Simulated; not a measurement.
## Hf_Si (−1) in a 126-atom cell of Si3N4 (P6_3/m)

Wanted: the geometry of Hf_Si at charge −1 in Si3N4 (P6_3/m), and the states that it brings. We take a cell of 126 host atoms with 1 Si taken out and 1 Hf put in.

Method: plane-wave PAW DFT, PBEsol; relaxation and single points of a defect supercell at fixed charge in a uniform background.

## Step 1: Set-up

The cell holds 126 atoms: 53 Si, 72 N and 1 Hf. Cell: a = 13.206 Å, b = 13.206 Å, c = 8.731 Å, α = 90.0°, β = 90.0°, γ = 120.0°. It derives from Si3N4 (space group P6_3/m). Nearest the centre at fractional (0.353, 0.473, 0.583): Hf44 at 0.00 Å, N62 at 1.73 Å, N113 at 1.74 Å, N71 at 1.74 Å, N67 at 1.74 Å, Si86 at 2.91 Å, Si2 at 2.91 Å, Si56 at 3.00 Å. The cell carries charge −1.

Known beforehand: the electronic dielectric constant, (4.29, 4.29, 4.37), and the static one, (8.29, 8.29, 8.25), from a response run on this crystal (DFPT, PBEsol) at that run's own cell.

The cell's shortest repeat is 8.7 Å.

Spin is on, and the cell's moment is fixed at 1 μB.

## Step 2: Geometry, PBEsol

Random displacements of about 0.05 Å break the site symmetry at the start, so that the relaxation can reach a distorted minimum if there is one. Forces are taken at one point at (¼, ¼, ¼). The cell holds 1 electron more than the neutral one, with a uniform background that keeps it neutral on the whole. The electron count is odd, so at least one spin is unpaired; this run locks the moment at 1 μB.

Contents of qm1_M1.relax/input.yaml:

```yaml
crystal:
  lattice:
    - [11.43668588, 6.60297367, 0.0]
    - [-11.43668588, 6.60297367, 0.0]
    - [0.0, 0.0, 2.91025578]
  atoms:
    - { symbol: Si, position: [0.01950046, 0.80655545, 0.75] }
    - { symbol: Si, position: [0.3528338, 0.47322211, 0.75] }
    - { symbol: Si, position: [0.68616713, 0.13988878, 0.75] }
    - { symbol: Si, position: [0.21294502, 0.01950046, 0.25] }
    - { symbol: Si, position: [0.54627835, 0.68616713, 0.25] }
    - { symbol: Si, position: [0.87961168, 0.3528338, 0.25] }
    - { symbol: Si, position: [0.13988878, 0.45372165, 0.25] }
    - { symbol: Si, position: [0.47322211, 0.12038832, 0.25] }
    - { symbol: Si, position: [0.80655545, 0.78705498, 0.25] }
    - { symbol: Si, position: [0.19344455, 0.21294502, 0.75] }
    - { symbol: Si, position: [0.52677789, 0.87961168, 0.75] }
    - { symbol: Si, position: [0.86011122, 0.54627835, 0.75] }
    - { symbol: Si, position: [0.12038832, 0.6471662, 0.75] }
    - { symbol: Si, position: [0.45372165, 0.31383287, 0.75] }
    - { symbol: Si, position: [0.78705498, 0.98049954, 0.75] }
    - { symbol: Si, position: [0.31383287, 0.86011122, 0.25] }
    - { symbol: Si, position: [0.6471662, 0.52677789, 0.25] }
    - { symbol: Si, position: [0.98049954, 0.19344455, 0.25] }
    - { symbol: "N", position: [0.0, 0.66666667, 0.75] }
    - { symbol: "N", position: [0.33333333, 0.33333333, 0.75] }
    - { symbol: "N", position: [0.66666667, 0.0, 0.75] }
    - { symbol: "N", position: [0.0, 0.33333333, 0.25] }
    - { symbol: "N", position: [0.33333333, 0.0, 0.25] }
    - { symbol: "N", position: [0.66666667, 0.66666667, 0.25] }
    - { symbol: "N", position: [0.21345843, 0.45653274, 0.75] }
    - { symbol: "N", position: [0.54679176, 0.12319941, 0.75] }
    - { symbol: "N", position: [0.8801251, 0.78986608, 0.75] }
    - { symbol: "N", position: [0.09025902, 0.8801251, 0.25] }
    - { symbol: "N", position: [0.42359235, 0.54679176, 0.25] }
    - { symbol: "N", position: [0.75692569, 0.21345843, 0.25] }
    - { symbol: "N", position: [0.12319941, 0.57640765, 0.25] }
    - { symbol: "N", position: [0.45653274, 0.24307431, 0.25] }
    - { symbol: "N", position: [0.78986608, 0.90974098, 0.25] }
    - { symbol: "N", position: [0.21013392, 0.09025902, 0.75] }
    - { symbol: "N", position: [0.54346726, 0.75692569, 0.75] }
    - { symbol: "N", position: [0.87680059, 0.42359235, 0.75] }
    - { symbol: "N", position: [0.1198749, 0.21013392, 0.25] }
    - { symbol: "N", position: [0.45320824, 0.87680059, 0.25] }
    - { symbol: "N", position: [0.78654157, 0.54346726, 0.25] }
    - { symbol: "N", position: [0.24307431, 0.78654157, 0.75] }
    - { symbol: "N", position: [0.57640765, 0.45320824, 0.75] }
    - { symbol: "N", position: [0.90974098, 0.1198749, 0.75] }
  supercell: [1, 1, 3]
  defects: [{ substitution: { at: 43, symbol: Hf } }]
total_charge: -1
basis:
  ecutwfc: 420
  xc_grid: 2
hamiltonian:
  xc: pbesol
  pseudopotentials: { kind: paw, paw: { folder: soft_1 }, xc_functional: pbe }
kpoints:
  mp_grid: { grid: [1, 1, 1], shift: [0.25, 0.25, 0.25] }
magnetization:
  spin_polarized: true
  initial_magnetization: 1
  spin_locking: { lock_magnetization: hard }
scf:
  occupations: { method: fixed }
  max_iter: 60
output:
  forces: true
  charged_corrections: { epsilon: [4.29, 4.29, 4.37], static_epsilon: [8.29, 8.29, 8.25] }
relax:
  f_tol: 0.02
  max_steps: 80
  random_displacement: { amplitude: 0.05, seed: 5679 }
checkpoint:
  write: "../qm1_M1.relax.run"
  compress: false
  write_wavefunctions: true
  write_every: 100000
```

On the command line:

```bash
$ dft run input.yaml --threads 4 --pin off --max-ram 15073MiB --backend cpu --events-out ev --progress --plain --runs-dir out
```

Numbers of over 12 decimals in the logs are rounded to 6 here.

The log of the run:

```text
[... repeated set-up lines and file paths are left out, and long positions are rounded to six places ...]
Engine: dft, aarch64-unknown-linux-gnu
Pseudopotentials: kind: paw
Pseudopotential: Si, paw, valence charge 4, recommended cutoff 420 eV (normal), soft_1/Si.paw
Pseudopotential: N, paw, valence charge 5, recommended cutoff 420 eV (normal), soft_1/N.paw
Pseudopotential: Hf, paw, valence charge 26, recommended cutoff 420 eV (normal), soft_1/Hf.paw
Functional definition: PBEsol
  exchange = pbesol_x
  correlation = pbesol_c
Crystal: 126 atoms, lattice volume = 1318.628 Å³
Basis set: ecut = 420 eV, 25805 PW (Γ), exchange–correlation on 180×180×120 points (8 copies of the dense FFT grid, shifted against one another)
Bands: 426, of which v1, the nominal top of the filled ones, is band 300 counted from 1 (299 counted from 0)
Symmetry: 1 space group operations
k-points: 1
Non-local potential: Si, projectors of the file, l = 0: 2, l = 1: 2, l = 2: 1
Non-local potential: N, projectors of the file, l = 0: 2, l = 1: 2, l = 2: 1
Non-local potential: Hf, projectors of the file, l = 0: 3, l = 1: 2, l = 2: 2, l = 3: 3
PAW form: soft (Blöchl's): semilocal exchange-correlation on the pseudo side does not see the compensation charge
PAW frozen core: Si, regenerated for the run's functional, and the local potential with it (the file was generated under x = pbe(κ = 0.804, μ = 0.219515), c = pbe(β = 0.066725))
PAW frozen core: N, regenerated for the run's functional, and the local potential with it (the file was generated under x = pbe(κ = 0.804, μ = 0.219515), c = pbe(β = 0.066725))
PAW frozen core: Hf, regenerated for the run's functional, and the local potential with it (the file was generated under x = pbe(κ = 0.804, μ = 0.219515), c = pbe(β = 0.066725))
PAW one-centre angular grid: Si, 110 points (default); XC on 64 Gauss nodes
PAW one-centre angular grid: N, 110 points (default); XC on 64 Gauss nodes
PAW one-centre angular grid: Hf, 590 points (default); XC on 64 Gauss nodes
Initial density: superposition of atomic densities (chi_scale 0.1, normalization cell, long waves kept (reshape's long-wave potential 0.78 eV rms))
Starting moments: Σ|m| = 1 μB on 126 of 126 sites
Initial wavefunctions: pseudopotential atomic-orbital guess
Functional: x = pbesol(κ = 0.804, μ = 0.123457), c = pbesol(β = 0.046)
SCF iter   1: F=—  HF=-76038.721313 eV  |F-HF|=—  |Δ(HF+E_count)|=         —  Δρ=7.64e-2 (↑7.64e-2 ↓7.61e-2)  dr2=4.86e2  dr2_m=6.78e-2  M=1.000 μB ∫|m|=1.012 μB  β_m=0.30  ethr=3.10e-3  ⟨swp⟩=6.0  Hψ=3358  notcnv=0  defer=248
preconditioner: auto → Resta (q_TF=auto, 2.392 Å⁻¹)  ε∞=3.7  [insulator: Δε(μ)=0.060 eV  Ē_g=15.083 eV  n_scr=294 (ndim 8)  ℏωp=24.6 eV  f_vac=0.012  ε∞_Penn≈3.7]
spin=Collinear: Resta preconditioning applied to the charge; magnetization (m = ρ↑ − ρ↓) channel mixes plain (no charge-response kernel on spin).
SCF iter   2: F=—  HF=-75945.628277 eV  |F-HF|=—  |Δ(HF+E_count)|=    9.31e1  Δρ=3.96e-2 (↑3.94e-2 ↓3.96e-2)  dr2=9.52e1  dr2_m=9.95e-2  M=1.000 μB ∫|m|=1.058 μB  β_m=0.41  ethr=3.10e-3  ⟨swp⟩=4.0  Hψ=1938  notcnv=0  defer=247
SCF iter   3: F=—  HF=-75919.840874 eV  |F-HF|=—  |Δ(HF+E_count)|=    2.58e1  Δρ=1.67e-2 (↑1.65e-2 ↓1.67e-2)  dr2=1.07e1  dr2_m=1.05e-2  M=1.000 μB ∫|m|=1.077 μB  β_m=0.45  ethr=3.10e-3  ⟨swp⟩=4.5  Hψ=1784  notcnv=0  defer=246
SCF iter   4: F=—  HF=-75917.976741 eV  |F-HF|=—  |Δ(HF+E_count)|=    1.86e0  Δρ=8.94e-3 (↑8.94e-3 ↓8.79e-3)  dr2=2.14e0  dr2_m=2.47e-2  M=1.000 μB ∫|m|=1.084 μB  β_m=0.63  ethr=1.78e-3  ⟨swp⟩=4.0  Hψ=1363  notcnv=0  defer=248
SCF iter   5: F=—  HF=-75917.879250 eV  |F-HF|=—  |Δ(HF+E_count)|=   9.75e-2  Δρ=1.84e-3 (↑1.74e-3 ↓1.84e-3)  dr2=3.43e-1  dr2_m=1.38e-3  M=1.000 μB ∫|m|=1.098 μB  β_m=0.58  ethr=3.57e-4  ⟨swp⟩=4.0  Hψ=1355  notcnv=0  defer=248
SCF iter   6: F=—  HF=-75917.825637 eV  |F-HF|=—  |Δ(HF+E_count)|=   5.36e-2  Δρ=1.12e-3 (↑9.50e-4 ↓1.12e-3)  dr2=8.80e-2  dr2_m=3.84e-4  M=1.000 μB ∫|m|=1.098 μB  β_m=0.66  ethr=5.73e-5  ⟨swp⟩=4.0  Hψ=1347  notcnv=0  defer=249
SCF iter   7: F=—  HF=-75917.825177 eV  |F-HF|=—  |Δ(HF+E_count)|=   4.60e-4  Δρ=3.70e-4 (↑3.23e-4 ↓3.70e-4)  dr2=8.73e-3  dr2_m=1.37e-4  M=1.000 μB ∫|m|=1.098 μB  β_m=0.78  ethr=1.47e-5  ⟨swp⟩=4.0  Hψ=1352  notcnv=0  defer=249
SCF iter   8: F=—  HF=-75917.831092 eV  |F-HF|=—  |Δ(HF+E_count)|=   5.92e-3  Δρ=1.90e-4 (↑1.90e-4 ↓1.42e-4)  dr2=3.03e-3  dr2_m=6.09e-5  M=1.000 μB ∫|m|=1.099 μB  β_m=0.87  ethr=1.46e-6  ⟨swp⟩=2.5  Hψ=1456  notcnv=0  defer=249
SCF iter   9: F=—  HF=-75917.832820 eV  |F-HF|=—  |Δ(HF+E_count)|=   1.73e-3  Δρ=9.26e-5 (↑9.26e-5 ↓8.03e-5)  dr2=6.63e-4  dr2_m=3.87e-6  M=1.000 μB ∫|m|=1.099 μB  β_m=0.84  ethr=5.06e-7  ⟨swp⟩=3.0  Hψ=1212  notcnv=0  defer=249
SCF iter  10: F=—  HF=-75917.833125 eV  |F-HF|=—  |Δ(HF+E_count)|=   3.05e-4  Δρ=3.48e-5 (↑3.48e-5 ↓3.43e-5)  dr2=7.20e-5  dr2_m=3.11e-7  M=1.000 μB ∫|m|=1.099 μB  β_m=0.82  ethr=1.11e-7  ⟨swp⟩=2.5  Hψ=1196  notcnv=0  defer=249
SCF iter  11: F=—  HF=-75917.833180 eV  |F-HF|=—  |Δ(HF+E_count)|=   5.53e-5  Δρ=1.35e-5 (↑1.35e-5 ↓1.25e-5)  dr2=1.21e-5  dr2_m=1.29e-7  M=1.000 μB ∫|m|=1.099 μB  β_m=0.85  ethr=1.20e-8  ⟨swp⟩=2.0  Hψ=1199  notcnv=0  defer=249
SCF iter  12: F=-75917.833188 eV  HF=-75917.833189 eV  |F-HF|=1.33e-6  |Δ(HF+E_count)|=   9.24e-6  Δρ=9.70e-6 (↑9.70e-6 ↓9.24e-6)  dr2=4.81e-6  dr2_m=2.46e-8  M=1.000 μB ∫|m|=1.099 μB  ethr=1.67e-9  ⟨swp⟩=4.5  Hψ=2464  notcnv=0
SCF 1 converged in 12 iterations: F = -75917.833188 eV  dr2 = 4.81e-6
  greatest PAW one-centre occupation: 0.998 electrons in one spin orbital (limit 2), on the Hf atom at site 43 (counted from 0), in its partial waves of l = 0
relax step   1: F+E_penalty+E_count = -75917.83318797 eV  Δ(F+E_penalty+E_count) = +0.000e0 eV  max|allowed force component| = 1.318e1 eV/Å  Δτ_max = 0.0000 Å  (12 SCF iters, dr2 threshold 1.00e-5 eV, accepted)
[... the SCF cycles and remarks between the steps are left out from here to the last step ...]
relax step   2: F+E_penalty+E_count = -75926.05086689 eV  Δ(F+E_penalty+E_count) = -8.218e0 eV  max|allowed force component| = 3.905e0 eV/Å  Δτ_max = 0.1996 Å  (7 SCF iters, dr2 threshold 1.00e-4 eV, accepted)
relax step   3: F+E_penalty+E_count = -75928.51079746 eV  Δ(F+E_penalty+E_count) = -2.460e0 eV  max|allowed force component| = 9.761e-1 eV/Å  Δτ_max = 0.1495 Å  (8 SCF iters, dr2 threshold 1.00e-4 eV, accepted)
relax step   4: F+E_penalty+E_count = -75928.70767381 eV  Δ(F+E_penalty+E_count) = -1.969e-1 eV  max|allowed force component| = 7.633e-1 eV/Å  Δτ_max = 0.2000 Å  (7 SCF iters, dr2 threshold 5.96e-5 eV, accepted)
relax step   5: F+E_penalty+E_count = -75928.86435176 eV  Δ(F+E_penalty+E_count) = -1.567e-1 eV  max|allowed force component| = 5.555e-1 eV/Å  Δτ_max = 0.0519 Å  (6 SCF iters, dr2 threshold 3.64e-5 eV, accepted)
relax step   6: F+E_penalty+E_count = -75928.88926680 eV  Δ(F+E_penalty+E_count) = -2.492e-2 eV  max|allowed force component| = 5.997e-1 eV/Å  Δτ_max = 0.0841 Å  (6 SCF iters, dr2 threshold 1.00e-4 eV, accepted)
relax step   7: F+E_penalty+E_count = -75928.87258438 eV  Δ(F+E_penalty+E_count) = +1.668e-2 eV  max|allowed force component| = 6.063e-1 eV/Å  Δτ_max = 0.0887 Å  (6 SCF iters, dr2 threshold 1.00e-4 eV, rejected (line search))
relax step   8: F+E_penalty+E_count = -75928.92106559 eV  Δ(F+E_penalty+E_count) = -3.180e-2 eV  max|allowed force component| = 1.086e-1 eV/Å  Δτ_max = 0.0443 Å  (8 SCF iters, accepted)
relax step   9: F+E_penalty+E_count = -75928.92518367 eV  Δ(F+E_penalty+E_count) = -4.118e-3 eV  max|allowed force component| = 6.553e-2 eV/Å  Δτ_max = 0.0144 Å  (6 SCF iters, dr2 threshold 7.37e-7 eV, accepted)
SCF iter   1: F=—  HF=-75928.926274 eV  |F-HF|=—  |Δ(HF+E_count)|=         —  Δρ=1.11e-4 (↑1.10e-4 ↓1.11e-4)  dr2=5.62e-4  dr2_m=1.69e-6  M=1.000 μB ∫|m|=1.058 μB  β_m=0.30  ethr=1.71e-6  ⟨swp⟩=4.5  Hψ=1494  notcnv=0  defer=249
SCF iter   2: F=—  HF=-75928.926165 eV  |F-HF|=—  |Δ(HF+E_count)|=   1.09e-4  Δρ=7.43e-5 (↑7.33e-5 ↓7.43e-5)  dr2=2.44e-4  dr2_m=8.49e-7  M=1.000 μB ∫|m|=1.058 μB  β_m=0.57  ethr=9.37e-8  ⟨swp⟩=2.0  Hψ=1170  notcnv=0  defer=246
SCF iter   3: F=—  HF=-75928.926081 eV  |F-HF|=—  |Δ(HF+E_count)|=   8.37e-5  Δρ=1.58e-5 (↑1.58e-5 ↓1.57e-5)  dr2=8.02e-6  dr2_m=4.06e-8  M=1.000 μB ∫|m|=1.058 μB  β_m=0.65  ethr=4.08e-8  ⟨swp⟩=2.0  Hψ=1209  notcnv=0  defer=245
SCF iter   4: F=—  HF=-75928.925631 eV  |F-HF|=—  |Δ(HF+E_count)|=   4.50e-4  Δρ=6.00e-6 (↑6.00e-6 ↓5.74e-6)  dr2=1.40e-6  dr2_m=5.50e-9  M=1.000 μB ∫|m|=1.058 μB  β_m=0.66  ethr=1.34e-9  ⟨swp⟩=2.0  Hψ=1206  notcnv=0  defer=245
SCF iter   5: F=—  HF=-75928.925630 eV  |F-HF|=—  |Δ(HF+E_count)|=   1.90e-7  Δρ=1.45e-6 (↑1.45e-6 ↓1.39e-6)  dr2=1.24e-7  dr2_m=6.81e-10  M=1.000 μB ∫|m|=1.058 μB  β_m=0.64  ethr=2.34e-10  ⟨swp⟩=2.0  Hψ=1206  notcnv=0  defer=245
SCF iter   6: F=-75928.925630 eV  HF=-75928.925630 eV  |F-HF|=1.02e-8  |Δ(HF+E_count)|=   1.21e-8  Δρ=7.59e-7 (↑7.59e-7 ↓7.54e-7)  dr2=2.90e-8  dr2_m=7.07e-11  M=1.000 μB ∫|m|=1.058 μB  ethr=1.67e-11  ⟨swp⟩=4.0  Hψ=2290  notcnv=0
SCF 10 converged in 6 iterations: F = -75928.925630 eV  dr2 = 2.90e-8
relax step  10: F+E_penalty+E_count = -75928.92563037 eV  Δ(F+E_penalty+E_count) = -4.467e-4 eV  max|allowed force component| = 1.555e-2 eV/Å  Δτ_max = 0.0029 Å  (6 SCF iters, accepted)
NSCF: frozen V_eff on 1 k-points
the band table was solved once a step of the walk had ended and its energy, with any forces and stress, was formed, with the checks that follow a solve (4386 applications of the Hamiltonian). They found nothing against the state; [...]
SCF converged after 6 iterations
Stability checked in part: among states of this total moment the steps that led to this state did not find it unstable. No probe was made; neither looks for a lower state of another moment (fixed_total_moment; see scf.lower_state_search)
Magnetization: 1.0000 μB (300.0000 up, 299.0000 down)
Absolute magnetization: 1.0640 μB (∫|ρ↑−ρ↓|, with the PAW one-centre terms)
Spin contamination: 0.0015 ħ² per cell (⟨S²⟩ above its minimum at these occupations)
Per-site moments (μB) at R_I (Å): [(0.000246483, 0.711999), (0.00629103, 0.682173), (7.823295418241259e-5, 0.709905), [... 123 left out ...]
Free energy (F): -75928.925630 eV
Harris-Foulkes:  -75928.925630 eV  (|F-HF|=1.02e-8)
Internal energy: -75928.925630 eV  (E = F + TS)
E sigma→0 (E₀):  -75928.925630 eV
Fermi energy:    11.703855 (↑ 11.703855, ↓ 8.137101) eV
--- Per-component energies (eV) ---
  E_band       = 383.340469
  E_kinetic    = 12359.692806
  E_local      = -28631.281713  (includes V_loc(G=0)·N_el)
  E_nonlocal   = 3727.502978
  E_hartree    = 11479.383492
  E_xc         = -7600.653925
  E_vxc        = -8361.580231  (∫ρ·V_xc dr)
  E_paw        = -42880.703138  (= ΣΔE_a)
  E_vpaw       = -1669.814973  (= ΣTr[D̂ρ^β])
  E_aug_tail   = 0.064874  (compensation charges beyond the density's cutoff)
  E_ewald      = -24387.877893
  E_core_change = 4.946888  (= ΣΔE_core)
  E_smearing   = -0.000000  (= −TS)
  E_closure    = -0.000000  (closes the sum)
  E_deformation_potential = -16.520236  (in the stress; not in F)
  Σ components = -75928.925630   (vs F -75928.925630, Δ=0.00e0)
--- Forces (eV/Å), atoms counted from 1 ---
  atom   1  Si    -0.00193794    -0.00086103     0.00057448
  atom   2  Si     0.00218321     0.00389282    -0.00830966
  [... 41 atoms left out ...]
  atom  44  Hf     0.00844816    -0.01510550     0.00185223
  [... 2 atoms left out ...]
  atom  47  Si     0.00061310    -0.00284905    -0.00562989
  [... 4 atoms left out ...]
  atom  52  Si    -0.00935947     0.01479467    -0.00145351
  [... 3 atoms left out ...]
  atom  56  Si    -0.01555447    -0.00124150    -0.00063077
  [... 5 atoms left out ...]
  atom  62  N      0.00871332     0.00540830    -0.00277361
  [... 4 atoms left out ...]
  atom  67  N     -0.00534105    -0.00290246     0.00003807
  [... 3 atoms left out ...]
  atom  71  N     -0.00555054    -0.00473351     0.00515320
  [... 14 atoms left out ...]
  atom  86  Si     0.00586037     0.00329454     0.00886100
  [... 26 atoms left out ...]
  atom 113  N     -0.00820227     0.00213151    -0.00239611
  [... 13 atoms left out ...]
  max |Σ_I F_I| component: 1.39e-4 eV/Å
--- Charged-cell corrections in eV (Makov–Payne, q = -1.000 e, ε = [8.290, 8.290, 8.250]) ---
  F (periodic)     = -75928.925630  (uncorrected; the corrections below are reported, never added to it)
  E_corr1          = +0.218289  (monopole, q²α_M/2ε̄L, of the cell on which ε is isotropic)
  F Makov-Payne    = -75928.707341  (F + E_corr1; no measured alignment; for a localised charge, not one spread in a band: unchecked)
  no potential alignment in this run, which stands beside a crystal: run the host's input off dft write-host-input, and read the two finished runs by dft place-levels (neither reads a slab, a wire or a sheet, whose cell leaves a vacuum)
--- Band table (eV) ---
  k-point 0 ↑: bands = ["-51.3056", "-20.4248", "-20.3186", "-20.2214", [... 418 left out ...] "17.3034", "17.3499", "17.3732", "17.3837"]
  k-point 0 ↓: bands = ["-51.1813", "-20.3017", "-20.1987", "-19.9211", [... 418 left out ...] "17.3186", "17.3592", "17.3827", "17.3970"]
--- Relaxed structure (10 steps of the walk, 9 accepted, 0 SCFs on fresh bases) ---
  F+E_penalty+E_count = -75928.92563037 eV   max|allowed force component| = 1.555e-2 eV/Å
  atoms:
    - { symbol: Si, position: [0.018935, 0.805067, 0.248758] }
    - { symbol: Si, position: [0.350170, 0.474036, 0.241977] }
    [... 41 atoms left out ...]
    - { symbol: Hf, position: [0.377789, 0.480073, 0.583174] }
    [... 2 atoms left out ...]
    - { symbol: Si, position: [0.550517, 0.689939, 0.417566] }
    [... 4 atoms left out ...]
    - { symbol: Si, position: [0.187905, 0.202842, 0.583320] }
    [... 3 atoms left out ...]
    - { symbol: Si, position: [0.453813, 0.306048, 0.583251] }
    [... 5 atoms left out ...]
    - { symbol: N, position: [0.328496, 0.308610, 0.583447] }
    [... 4 atoms left out ...]
    - { symbol: N, position: [0.209687, 0.457802, 0.583232] }
    [... 3 atoms left out ...]
    - { symbol: N, position: [0.432146, 0.559005, 0.383122] }
    [... 14 atoms left out ...]
    - { symbol: Si, position: [0.350167, 0.474029, 0.924507] }
    [... 26 atoms left out ...]
    - { symbol: N, position: [0.432163, 0.558885, 0.783300] }
    [... 13 atoms left out ...]
```

Elapsed: 11 min, on 4 threads of Arm Neoverse V1, shared host; peak memory 5.8 GiB; 44 min of CPU time.

Relaxation path:

```csv
step,energy less that of the first step (eV),largest force component (eV/Å)
1,0.0000,13.1776
2,-8.2177,3.9049
3,-10.6776,0.9761
4,-10.8745,0.7633
5,-11.0312,0.5555
6,-11.0561,0.5997
7,-11.0394,0.6063
8,-11.0879,0.1086
9,-11.0920,0.0655
10,-11.0924,0.0156
```

Relaxation step 7 was tried and not accepted.

The atoms that moved most (Å, from the sites as typed, ahead of the random displacement):

| atom | dx | dy | dz | length |
| --- | --- | --- | --- | --- |
| N71 | -0.042 | 0.137 | -0.292 | 0.325 |
| N113 | -0.040 | 0.136 | 0.291 | 0.324 |
| N62 | 0.227 | -0.195 | 0.002 | 0.300 |
| Hf44 | 0.207 | 0.210 | -0.001 | 0.295 |
| N76 | 0.020 | -0.159 | 0.000 | 0.160 |
| N83 | -0.138 | -0.053 | -0.001 | 0.148 |
| N35 | 0.012 | 0.125 | -0.011 | 0.126 |
| N119 | 0.011 | 0.124 | 0.012 | 0.125 |

The largest force component ends at 0.0156 eV/Å, within the tolerance of 0.02 eV/Å. The energy fell by 11.09 eV, counted from the randomly displaced start.

Neighbours of Hf44 at the end:

```
atom  distance (Å)
 N71         1.976
N113         1.976
 N62         2.019
 N67         2.088
 N83         2.670
Si56         2.932
Si47         2.942
Si89         2.943
 Si2         2.997
Si86         2.999
```

(Continued in part 2 of 2.)

[Logs are printed without paths, hosts, clocks, repeated set-up lines and the standing remarks that a program may print on its own settings, such as how far it seeks lower states.]

[Hosts, paths, dates, database ids (printed as entryN), source tags and the programs' standing remarks are cut or masked in the printed files.]

[A defect's name tells the site on which it was built; relaxed atoms can leave that site.]

[For some hosts the program warned that the k-mesh of the response run may be too coarse for force constants and the static dielectric constant; such warnings are not shown here.]
